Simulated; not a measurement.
# Angle-resolved view of monolayer P, strain -1 %, part 2 of 2

Aim: the bands that angle-resolved photoemission would see on monolayer P, strain -1 %, and the vacuum level.

DFT, PBEsol, plane-wave PAW, scalar-relativistic; PAW set soft_1.

So far, gap on the k-mesh (eV): step 2 (relaxation) 0.584.

### 3. Bands by layer (continued)

The DOS has structure finer than the step of the table below, so its rows give means over 0.5 eV, whole bins alone (the curve runs from -17.2 to 5.02 eV). Peaks (eV: height): total -9.28: 3.53, -5.18: 3.18, -3.48: 4.18, -1.68: 3.46, 2.52: 4.47, 2.92: 4.26, 4.52: 4.44; P 3p -5.18: 2.83, -3.48: 3.65, -2.08: 2.56, -1.68: 2.84, 2.52: 3.17, 2.92: 2.93, 4.42: 2.59; P 3s -14.58: 1.10, -13.18: 1.13, -12.58: 1.97, -11.98: 1.31, -9.68: 1.24, -9.28: 2.06, -8.58: 1.02.

DOS against E, zero at the valence-band maximum; means over each step; values in states/eV/cell:

```tsv
E (eV)	total	P 3p	P 3s
-16.0	5.0e-5	6.1e-6	4.4e-5
-15.5	0.229	0.0357	0.193
-15.0	0.679	0.139	0.537
-14.5	0.859	0.230	0.627
-14.0	0.882	0.257	0.621
-13.5	0.981	0.299	0.678
-13.0	0.855	0.235	0.614
-12.5	1.74	0.493	1.23
-12.0	1.24	0.336	0.900
-11.5	0.361	0.107	0.252
-11.0	0.336	0.119	0.215
-10.5	0.336	0.134	0.199
-10.0	0.984	0.405	0.566
-9.5	1.87	0.748	1.11
-9.0	1.09	0.447	0.632
-8.5	0.982	0.437	0.533
-8.0	0.632	0.289	0.335
-7.5	0.686	0.354	0.323
-7.0	0.0461	0.0230	0.0224
-6.5	0.992	0.665	0.310
-6.0	1.83	1.61	0.181
-5.5	1.60	1.46	0.104
-5.0	2.43	2.19	0.192
-4.5	1.83	1.36	0.437
-4.0	1.71	1.39	0.282
-3.5	2.84	2.48	0.298
-3.0	2.26	2.01	0.197
-2.5	1.25	1.11	0.109
-2.0	2.57	2.16	0.341
-1.5	2.76	2.29	0.396
-1.0	2.08	1.73	0.283
-0.5	0.661	0.549	0.0882
0.0	0.387	0.333	0.0365
0.5	0.177	0.140	0.0248
1.0	0.882	0.657	0.125
1.5	2.16	1.53	0.313
2.0	2.24	1.60	0.324
2.5	3.64	2.59	0.429
3.0	3.33	2.37	0.298
3.5	2.71	2.03	0.220
4.0	2.11	1.45	0.174
4.5	3.36	1.71	0.159
```

Sums over each group's atoms; a table of it gives point samples, which can step over narrow peaks. DOS of the group against E, zero at the valence-band maximum; values in states/eV:

```tsv
E (eV)	layer 1: P 3p	layer 2: P 3p	layer 1: P 3s	layer 2: P 3s
-16	0	0	0	0
-15	0.0615	0.0615	0.243	0.243
-14	0.146	0.146	0.359	0.359
-13	0.0892	0.0892	0.232	0.232
-12	0.199	0.199	0.538	0.538
-11	0.0692	0.0692	0.123	0.123
-10	0.215	0.215	0.284	0.284
-9	0.150	0.150	0.228	0.228
-8	0.138	0.138	0.176	0.176
-7	8.1e-4	8.1e-4	8.9e-4	8.9e-4
-6	0.891	0.891	0.0959	0.0959
-5	1.15	1.15	0.0803	0.0803
-4	0.762	0.762	0.157	0.157
-3	1.02	1.02	0.0959	0.0959
-2	1.02	1.02	0.156	0.156
-1	0.927	0.927	0.150	0.150
0	0.193	0.193	0.0202	0.0202
1	0.285	0.285	0.0514	0.0514
2	0.724	0.724	0.161	0.161
3	1.21	1.21	0.146	0.146
4	0.671	0.671	0.0888	0.0888
```

This run's widths, added to any smearing of the DOS itself: Gaussian 0.1 eV, Lorentzian 0.05 eV plus 0.03 an eV of depth. Table of intensity by binding energy, zero at the valence-band maximum; values in % of the maximum within 13 eV:

```tsv
binding energy (eV)	21.2 eV	150 eV	1486.7 eV	5414.7 eV	8047.8 eV
-1	0.673	0.752	0.736	0.549	0.521
0	17.3	17.1	13.3	7.98	7.16
1	59.8	61.5	53.1	35.6	32.9
2	72.7	74.5	63.9	42.5	39.3
3	72.9	71.7	54.6	31.9	28.4
4	56.3	59.4	54.6	38.7	36.2
5	71.8	70.3	53.0	30.6	27.1
6	53.9	54.3	44.3	28.0	25.5
7	6.30	8.41	11.2	10.1	9.89
8	14.1	23.0	37.9	37.0	36.9
9	19.1	33.8	59.3	59.2	59.1
10	16.9	30.6	54.0	53.9	53.9
11	5.39	14.8	27.9	28.4	28.5
12	-	35.7	72.6	75.5	75.9
13	-	30.7	62.3	64.7	65.0
14	-	26.8	54.0	56.0	56.3
15	-	19.6	41.9	44.1	44.5
16	-	3.11	6.52	6.84	6.89
17	-	1.10	2.21	2.29	2.30
```

Maxima picked by a test of local sharpness, so broad peaks and shoulders can be missing; peaks within 0.45 eV of a curve's cut are left out. Valence peaks, by row, the first 40 of 69 rows:

```tsv
photon energy (eV)	binding energy (eV)	height (% of the maximum within 13 eV)	main shell	its share (%)
21.2	9.306	31.54	P 3p	78.89
21.2	8.656	21.3	P 3p	81.89
21.2	7.656	19.14	P 3p	85.66
21.2	5.906	56.82	P 3p	98.08
21.2	5.156	78.23	P 3p	98.15
21.2	4.456	54.65	P 3p	94.64
21.2	4.056	58.24	P 3p	96.34
21.2	3.406	100	P 3p	97.71
21.2	2.106	78.38	P 3p	96.93
21.2	1.706	91.74	P 3p	96.85
21.2	1.206	69.53	P 3p	96.79
21.2	0.9062	66.05	P 3p	97.17
21.2	0.05616	20.99	P 3p	97.88
150	13.26	33.36	P 3s	71.45
150	12.56	45.72	P 3s	72.06
150	9.306	56.33	P 3s	59.65
150	8.606	35.59	P 3s	55.38
150	7.656	28.82	P 3p	51.85
150	5.906	56.08	P 3p	90.09
150	5.156	76.88	P 3p	90.51
150	4.456	61.53	P 3p	76.17
150	4.056	61.52	P 3p	82.66
150	3.406	100	P 3p	88.52
150	2.106	80.83	P 3p	85.15
150	1.656	95.02	P 3p	84.61
150	1.206	72.12	P 3p	84.53
150	0.9062	67.48	P 3p	86.17
1487	14.61	51.93	P 3s	92.87
1487	13.26	67.17	P 3s	91.92
1487	12.56	92.62	P 3s	92.14
1487	9.656	83.48	P 3s	87.42
1487	9.306	100	P 3s	87.05
1487	8.606	60.11	P 3s	84.95
1487	5.156	58.53	P 3p	67.72
1487	4.456	64.68	P 3s	58.72
1487	4.056	56.6	P 3p	51.18
1487	3.406	80.16	P 3p	62.91
1487	2.106	70.3	P 3p	55.78
1487	1.656	83.69	P 3p	54.73
1487	1.206	63.63	P 3p	54.58
```

From the valence-band maximum. Planar mean, electrostatic potential against z:

z (Å), planar mean, electrostatic potential (eV) and a bar from the least value:
```
      0.0        4.9 ##############################
      0.5        4.9 ##############################
      1.0        4.9 ##############################
      1.5        4.9 ##############################
      2.0        4.9 ##############################
      2.5        4.9 ##############################
      3.0        4.9 ##############################
      3.5        4.9 ##############################
      4.0        4.9 ##############################
      4.5        4.8 ##############################
      5.0        4.8 ##############################
      5.5        4.7 ##############################
      6.0        4.2 #############################
      6.5        1.7 #########################
      7.0       -7.4 ##########
      7.5      -13.7 
      8.0       -8.5 ########
      8.5       -0.7 #####################
      9.0       -5.5 #############
      9.5      -13.5 
     10.0      -10.2 ######
     10.5        0.2 #######################
     11.0        3.9 ############################
     11.5        4.6 ##############################
     12.0        4.8 ##############################
     12.5        4.8 ##############################
     13.0        4.9 ##############################
     13.5        4.9 ##############################
     14.0        4.9 ##############################
     14.5        4.9 ##############################
     15.0        4.9 ##############################
     15.5        4.9 ##############################
     16.0        4.9 ##############################
     16.5        4.9 ##############################
```

Shapes are the site's partial DOS without matrix elements, which overweights lines from ligand s bands. Intensity against emission energy less the core level's binding energy, zero at the valence-band maximum; read off at these points; values in % of the unpolarised maximum:

```tsv
emission energy less the core level's binding energy (eV)	P K-beta	P K-beta, E along x	P K-beta, E along y	P K-beta, E along z	P L2,3
-17.00	1.18	1.22	1.19	1.13	2.41
-16.50	1.58	1.63	1.56	1.55	3.76
-16.00	2.38	2.44	2.23	2.47	7.52
-15.50	4.25	4.33	3.74	4.69	24.8
-15.00	7.11	7.53	6.55	7.26	48.4
-14.50	9.55	10.5	9.70	8.41	56.4
-14.00	11.4	13.1	12.3	8.90	59.8
-13.50	13.2	14.9	15.1	9.71	67.6
-13.00	14.5	16.6	16.2	10.6	72.9
-12.50	16.2	15.8	20.6	12.2	99.3
-12.00	14.2	12.0	19.6	10.9	79.2
-11.50	10.8	8.64	15.7	8.17	39.5
-11.00	10.4	7.86	15.8	7.45	30.2
-10.50	12.4	9.73	18.9	8.54	29.5
-10.00	19.3	16.3	28.2	13.5	57.8
-9.50	26.3	27.0	29.5	22.4	93.7
-9.38	26.8	29.0	27.3	24.1	98.7
-9.00	24.5	29.0	20.6	23.8	67.5
-8.50	21.1	23.9	19.7	19.8	52.5
-8.00	19.6	20.8	20.1	17.9	38.3
-7.50	19.3	22.3	16.0	19.6	31.5
-7.00	20.1	21.4	18.9	20.1	11.1
-6.50	37.3	38.6	39.2	34.1	29.0
-6.00	59.8	60.3	74.8	44.2	20.0
-5.50	72.8	72.7	86.4	59.3	14.0
-5.18	82.7	83.2	92.2	72.7	21.0
-5.08	83.3	84.3	91.1	74.6	21.4
-5.00	82.7	84.0	89.1	74.9	21.3
-4.50	74.2	75.9	74.8	71.9	42.1
-4.00	76.3	77.5	72.2	79.3	31.0
-3.50	95.8	104	91.3	92.4	31.5
-3.38	99.5	108	93.3	96.7	33.3
-3.28	99.7	109	92.1	98.6	31.5
-3.00	89.9	98.0	82.3	89.4	21.6
-2.50	74.2	78.7	64.2	79.7	13.4
-2.00	90.0	89.9	63.1	117	34.2
-1.68	95.1	94.4	54.8	136	42.4
-1.50	91.9	89.5	44.3	142	39.7
-1.00	72.0	71.7	21.7	123	29.0
-0.50	39.9	42.3	12.3	65.2	10.5
0.00	21.2	21.7	5.77	36.2	4.87
0.50	9.03	8.99	3.63	14.5	0.606
1.00	5.07	5.15	2.64	7.43	0.430
```

The spectra weight each projected shell by its atomic cross section (Dirac–Hartree–Slater) and angular factor, for unpolarised light with the analyser at 54.7° from the beam. Broadening, on top of any smearing of the DOS itself: a Gaussian of 0.1 eV and a Lorentzian of 0.05 eV plus 0.03 times the binding energy (full widths), Fermi edge at 300 K. Each atom is damped by exp[−depth/(λ cos θ)], θ = 30° from the normal, λ from the universal curve. Curves are cut 10 eV under the photon energy, above any shell that the free atom's threshold puts out of reach, or at the lower edge of the window: 11.2 eV at 21.2 eV, 17.2 eV at 150 eV, 17.2 eV at 1486.7 eV, 17.2 eV at 5414.7 eV and 17.2 eV at 8047.8 eV. Dipole terms alone, which is rough above 3 keV; no background, satellites or final-state effects.

How the area divides among the shells (%):

```tsv
shell	21.2 eV	150 eV	1486.7 eV	5414.7 eV	8047.8 eV
P 3s	5.3	33.4	69.5	88.1	91.4
P 3p	94.7	66.6	30.5	11.9	8.6
```

Regions along c: top from 10.1 to 13.6 Å, middle from 8.0 to 9.2 Å. The middle region lies between layers and holds no atom.

States with weight above 0.08 nearest the zero at X of the zone, within the window kept, -7.7 to 3.5 eV (levels that the program groups as degenerate share a row):

```tsv
E (eV)	weight, total	weight, top	weight, middle
-3.27	2.00	0.48	0.47
-2.63	2.00	0.13	0.43
-0.95	2.00	0.19	0.68
2.04	2.00	0.31	0.30
3.33	2.00	0.17	0.39
```

States with weight above 0.08 nearest the zero at Γ of the zone, within the window kept, -7.7 to 3.5 eV (levels that the program groups as degenerate share a row):

```tsv
E (eV)	weight, total	weight, top	weight, middle
-4.93	1.00	0.10	0.32
-4.41	1.00	0.17	0.07
-3.61	1.00	0.05	0.27
-2.06	1.00	0.17	0.09
-1.82	1.00	0.09	0.11
0.00	1.00	0.22	0.26
0.58	1.00	0.26	0.14
1.40	1.00	0.11	0.25
2.68	1.00	0.11	0.18
3.53	1.00	0.04	0.31
```

States with weight above 0.08 nearest the zero at Y of the zone, within the window kept, -7.7 to 3.5 eV (levels that the program groups as degenerate share a row):

```tsv
E (eV)	weight, total	weight, top	weight, middle
-4.83	2.00	0.15	0.72
-2.79	2.00	0.21	0.45
-2.12	2.00	0.44	0.49
1.23	2.00	0.24	0.40
1.72	2.00	0.24	0.33
3.42	2.00	0.50	0.29
```

States with weight above 0.08 nearest the zero at S of the zone, within the window kept, -7.7 to 3.5 eV (levels that the program groups as degenerate share a row):

```tsv
E (eV)	weight, total	weight, top	weight, middle
-5.17	2.00	0.22	0.46
-5.11	2.00	0.24	0.43
-1.44	2.00	0.49	0.34
2.32	2.00	0.47	0.52
```

The largest force component on a free atom is 0.031 eV/Å, a little over the usual target of 0.03 eV/Å.

### 4. What came out

```
ionisation potential          : 4.85 eV
electron affinity (Kohn–Sham) : 4.27 eV
```

**Reading.** The valence top of monolayer P, strain -1 % lies 4.85 eV below the vacuum and the lowest empty level 4.27 eV. The gap on the path is nearly direct (the least direct gap, at Γ, is within 0.03 eV). At 21.2 eV the valence spectrum has its highest listed peaks within 10.8 eV at 1.2 eV (P 3p), 1.7 eV (P 3p), 2.1 eV (P 3p), 3.4 eV (P 3p) and 5.2 eV (P 3p). At 1486.7 eV the valence spectrum has its highest listed peaks within 16.8 eV at 1.7 eV (P 3p), 3.4 eV (P 3p), 9.3 eV (P 3s), 9.7 eV (P 3s) and 12.6 eV (P 3s). The shell named is the one with most of the intensity, cross sections included, not always the one with most states there. In the main run, from 1486.7 eV towards hard X-rays the P 3s share grows by 22 points, as its cross section falls more slowly with photon energy than those of the shells it gains on. The strain counts from the parent's lattice, not from this functional's own. The affinity uses the Kohn–Sham gap, which is too small, so the true affinity is lower and the true ionisation potential usually higher.

Wall times of the underlying runs (P, 4 atoms, cutoff 420 eV), all on 4 threads of Arm Neoverse V1, shared host:

| run | level | k-mesh | wall time |
| --- | --- | --- | --- |
| relaxation of atoms | PBEsol+D3(BJ) | 6×6×1 | 2.6 s |
| SCF, states at listed k-points and DOS | PBEsol | 6×8×1 | 4.3 s |

[Logs are printed without paths, hosts, clocks, repeated set-up lines and the standing remarks that a program may print on its own settings, such as how far it seeks lower states.]

[Hosts, paths, dates, database ids (printed as entryN), source tags and the programs' standing remarks are cut or masked in the printed files.]

[Maps of the electrostatic potential energy from the program leave out the sawtooth potential of an applied field or a dipole correction, so their vacuum need not be flat; work functions include it.]
